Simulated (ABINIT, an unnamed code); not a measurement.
# Excitons of BN (P6_3mc): kernels and approximations, part 2 of 2

Aim: the absorption spectrum of BN (P6_3mc) with electron-hole interaction, and what each part of the kernel does.

ABINIT 10.8.3.22 (patched build) and the unnamed code; PBEsol and many-body steps on it, plane waves. Known limits of the many-body steps: not at the basis limit; coarse k mesh; bindings not settled in the k mesh.

So far. Step 9 (Dielectric constant by perturbation theory): The field response gives a mean ε∞ of 4.64, which the model screening below takes as its input. Step 11 (Empty states on the mesh, 6×6×4 mesh, 24 bands): On this mesh the gap is 5.434 eV.

The database entry behind the starting cell has ideal inner coordinates that were not refined, so it need not match the best structure at ambient conditions.

**13. Empty states on the mesh, 6×6×4 mesh, 24 bands**

This step: DFT, PBEsol, plane waves, norm-conserving pseudopotentials.

The input, run.abi:

```
acell 3*1.0 Angstrom
rprim 
  2.536000000002 -0.000000000000 0.000000000000
  -1.268000000000 2.196240423999 0.000000000000
  0.000000000000 0.000000000000 4.199000000000
ntypat 2
znucl 5 7
natom 4
typat 1 1 2 2
xred 
  0.666666666667 0.333333333333 0.000000000000
  0.333333333333 0.666666666667 0.500000000000
  0.666666666667 0.333333333333 0.375000000000
  0.333333333333 0.666666666667 0.875000000000
pp_dirpath "pseudos"
pseudos "B.upf, N.upf"
ecut 36
ngkpt 6 6 4
nshiftk 1
shiftk 0.11 0.21 0.31
kptopt 3
chksymbreak 0
iscf -2
irdden 1
istwfk *1
nband 24
nbdbuf 4
tolwfr 1e-09
nstep 60
prtvol 0
indata_prefix "in"
outdata_prefix "out"
tmpdata_prefix "tmp"
```

On the command line:

```bash
abinit run.abi > log
```

Numbers from this step:

- gap: 5.434 eV
- k of the valence top: 0.0183, 0.035, 0.0775
- k of the conduction bottom: -0.315, -0.2983, 0.0775
- least direct gap: 8.387 eV
- k points computed: 144
- lowest point of the top converged band, above the valence top: 21.91 eV

On this mesh the gap is 5.434 eV.

**14. Denser, shifted k mesh (6×6×4)**

This step: Bethe-Salpeter equation on PBEsol with a scissors shift, plane waves, norm-conserving pseudopotentials.

Edit run.abi of step 13 so:

```diff
@@ -22,10 +22,23 @@
 chksymbreak 0
-iscf -2
+istwfk *1
+occopt 1
+irdwfk 1
+optdriver 99
+bs_calctype 1
+mbpt_sciss 1.738 eV
+bs_loband 4
+nband 12
+bs_exchange_term 1
+bs_coulomb_term 21
+bs_coupling 0
+bs_algorithm 2
+bs_freq_mesh 0 16 0.1 eV
+zcut 0.15 eV
+ecuteps 3
+ecutwfn 18
+inclvkb 2
+mdf_epsinf 4.64
 irdden 1
-istwfk *1
-nband 24
-nbdbuf 4
-tolwfr 1e-09
-nstep 60
-prtvol 0
+bs_haydock_niter 300
+bs_haydock_tol -0.02 0
 indata_prefix "in"
```

On the command line:

```bash
abinit run.abi > log
```

It took 2.1 min on 1 MPI rank; peak memory 0.29 GiB.

Numbers from this step:

```
direct gap of the transition levels : 10.12 eV
transitions in the window           : 2880
Coulomb term of one mesh cell       : 0.5881 eV
```

**15. Window without empty bands**

Edit run.abi of step 14 so:

```diff
@@ -17,6 +17,6 @@
 ecut 36
-ngkpt 6 6 4
+ngkpt 3 3 2
 nshiftk 1
-shiftk 0.11 0.21 0.31
-kptopt 3
+shiftk 0 0 0
+kptopt 1
 chksymbreak 0
@@ -28,17 +28,14 @@
 mbpt_sciss 1.738 eV
-bs_loband 4
-nband 12
+bs_loband 5
+nband 8
 bs_exchange_term 1
-bs_coulomb_term 21
+bs_coulomb_term 11
 bs_coupling 0
-bs_algorithm 2
-bs_freq_mesh 0 16 0.1 eV
+bs_algorithm 1
+bs_freq_mesh 0 13 0.1 eV
 zcut 0.15 eV
-ecuteps 3
+ecuteps 3.6
 ecutwfn 18
 inclvkb 2
-mdf_epsinf 4.64
-irdden 1
-bs_haydock_niter 300
-bs_haydock_tol -0.02 0
+irdscr 1
 indata_prefix "in"
```

On the command line:

```bash
abinit run.abi > log
```

It took 0.86 s on 1 MPI rank; peak memory 0.05 GiB.

The run stopped with an error after 0.86 s.

The program's words: BSp%nbnds cannot be smaller than homo while BSp%nbnds = 8 and Dtset%nelect =    16.00

The fault put into this input: window without empty bands.

**16. The runs together**

Times are wall times on 1 MPI rank of Arm Neoverse V2, shared host, good to a factor of about two.

| run | mesh | transitions | broadening (eV) | direct gap (eV) | lowest state (eV) | binding (eV) | mesh cell's term (eV) | tallest peak (eV) | height | time |
| --- | --- | --- | --- | --- | --- | --- | --- | --- | --- | --- |
| excitons | 3×3×2 | 540 | 0.15 | 10.184 | 8.948 | 1.236 | 1.051 | 10.40 | 70.3 | 5.8 s |
| triplet (no exchange term) | 3×3×2 | 180 | 0.15 | 10.184 | 9.038 | 1.145 | 1.051 | - | - | 1.8 s |
| beyond Tamm-Dancoff | 3×3×2 | 180 | 0.15 | 10.184 | 9.040 | 1.144 | 1.051 | 10.70 | 50.8 | 2.5 s |
| RPA with local fields (no direct term) | 3×3×2 | 540 | 0.15 | 10.184 | - | - | - | 12.40 | 34.6 | 1.9 s |
| model screening | 3×3×2 | 540 | 0.15 | 10.184 | - | - | 1.176 | 10.50 | 69.7 | 5.5 s |
| denser, shifted k mesh (6×6×4) | 6×6×4 | 2880 | 0.15 | 10.125 | - | - | 0.588 | 11.20 | 20.2 | 2.1 min |
| denser, shifted k mesh (6×6×4) | 6×6×4 | 2880 | 0.15 | 10.125 | - | - | 0.588 | 11.20 | 20.2 | 2.1 min |

**17. Summary of results**

```json
{
 "excitons": "lowest state 8.948 eV (not settled in the k mesh)",
 "triplet (no exchange term)": "lowest state 9.038 eV (not settled in the k mesh)",
 "beyond Tamm-Dancoff": "lowest state 9.040 eV (not settled in the k mesh)",
 "RPA with local fields (no direct term)": "tallest peak 12.4 eV",
 "model screening": "tallest peak 10.5 eV",
 "denser, shifted k mesh (6×6×4)": "tallest peak 11.2 eV"
}
```

On the 3×3×2 mesh the lowest exciton lies at 8.948 eV, 1.236 eV below the direct gap; one cell of the mesh carries a screened Coulomb term of 1.05 eV by a cubic estimate, rough for this lattice, so this binding is not shown settled. That state is dark or weak; the first strong one lies at 9.258 eV. Bindings below are those of the lowest state. The rigid shift leaves the direct gap −0.61 eV from the G0W0 value, so all exciton energies with it are off by about as much; bindings are little touched. Triplet (no exchange term), against «excitons (3×3×2)»: the lowest state moves by +0.091 eV (keys changed: nband, bs_exchange_term and bs_freq_mesh). Triplets are dark. Beyond Tamm-Dancoff, against «excitons (3×3×2)»: the lowest state moves by +0.092 eV (keys changed: nband, bs_coupling and bs_freq_mesh). RPA with local fields (no direct term), against «excitons (3×3×2)»: the tallest peak goes from 10.40 eV to 12.40 eV (keys changed: bs_coulomb_term, bs_algorithm, bs_haydock_niter and bs_haydock_tol). Model screening, against «excitons (3×3×2)»: the tallest peak goes from 10.40 eV to 10.50 eV (keys changed: bs_coulomb_term, bs_algorithm, irdscr, mdf_epsinf, irdden, bs_haydock_niter and bs_haydock_tol). Denser, shifted k mesh (6×6×4), against «model screening (3×3×2)»: the tallest peak goes from 10.50 eV to 11.20 eV (keys changed: ngkpt, shiftk, kptopt, nband, ecuteps and the band window). Denser, shifted k mesh (6×6×4), against «denser, shifted k mesh (6×6×4)»: the tallest peak stays. For «beyond Tamm-Dancoff» the program prints the energy to 0.01 eV alone, so further digits and smaller shifts mean nothing. A rigid shift treats all transitions alike. In the G0W0 table the openings from the upper filled bands to the empty bands at the same k run from +2.34 to +3.38 eV (median +2.39), where the shift is +1.74 eV, so peaks stand off by such differences. Lines within a few meV of each other can be one level split by numerical noise, or distinct levels. Screening is static and electronic alone, and only transitions inside the band window count. The 3×3×2 mesh is coarse for this cell, which bears on the long-range parts of exchange and screening.

[Paths, hosts, dates, memory and timing lines, banners, echoed tables and standing remarks are left out of the program output.]

[Logs are printed without paths, hosts, clocks, repeated set-up lines and the standing remarks that a program may print on its own settings, such as how far it seeks lower states.]

[Runs of the session that timed out or met a known fault of the program may be left out.]

[Hosts, paths, dates, database ids (printed as entryN), source tags and the programs' standing remarks are cut or masked in the printed files.]

[G0W0 gaps are taken among the corrected bands and points alone; a level outside them can change the order at an edge.]

[Where the unnamed code stands beside ABINIT at settings called matched, ABINIT's density can come from a denser mesh and the files from another edition; pairs whose starting gaps differed by over 0.03 eV were left out, so agreement reads better than it is.]
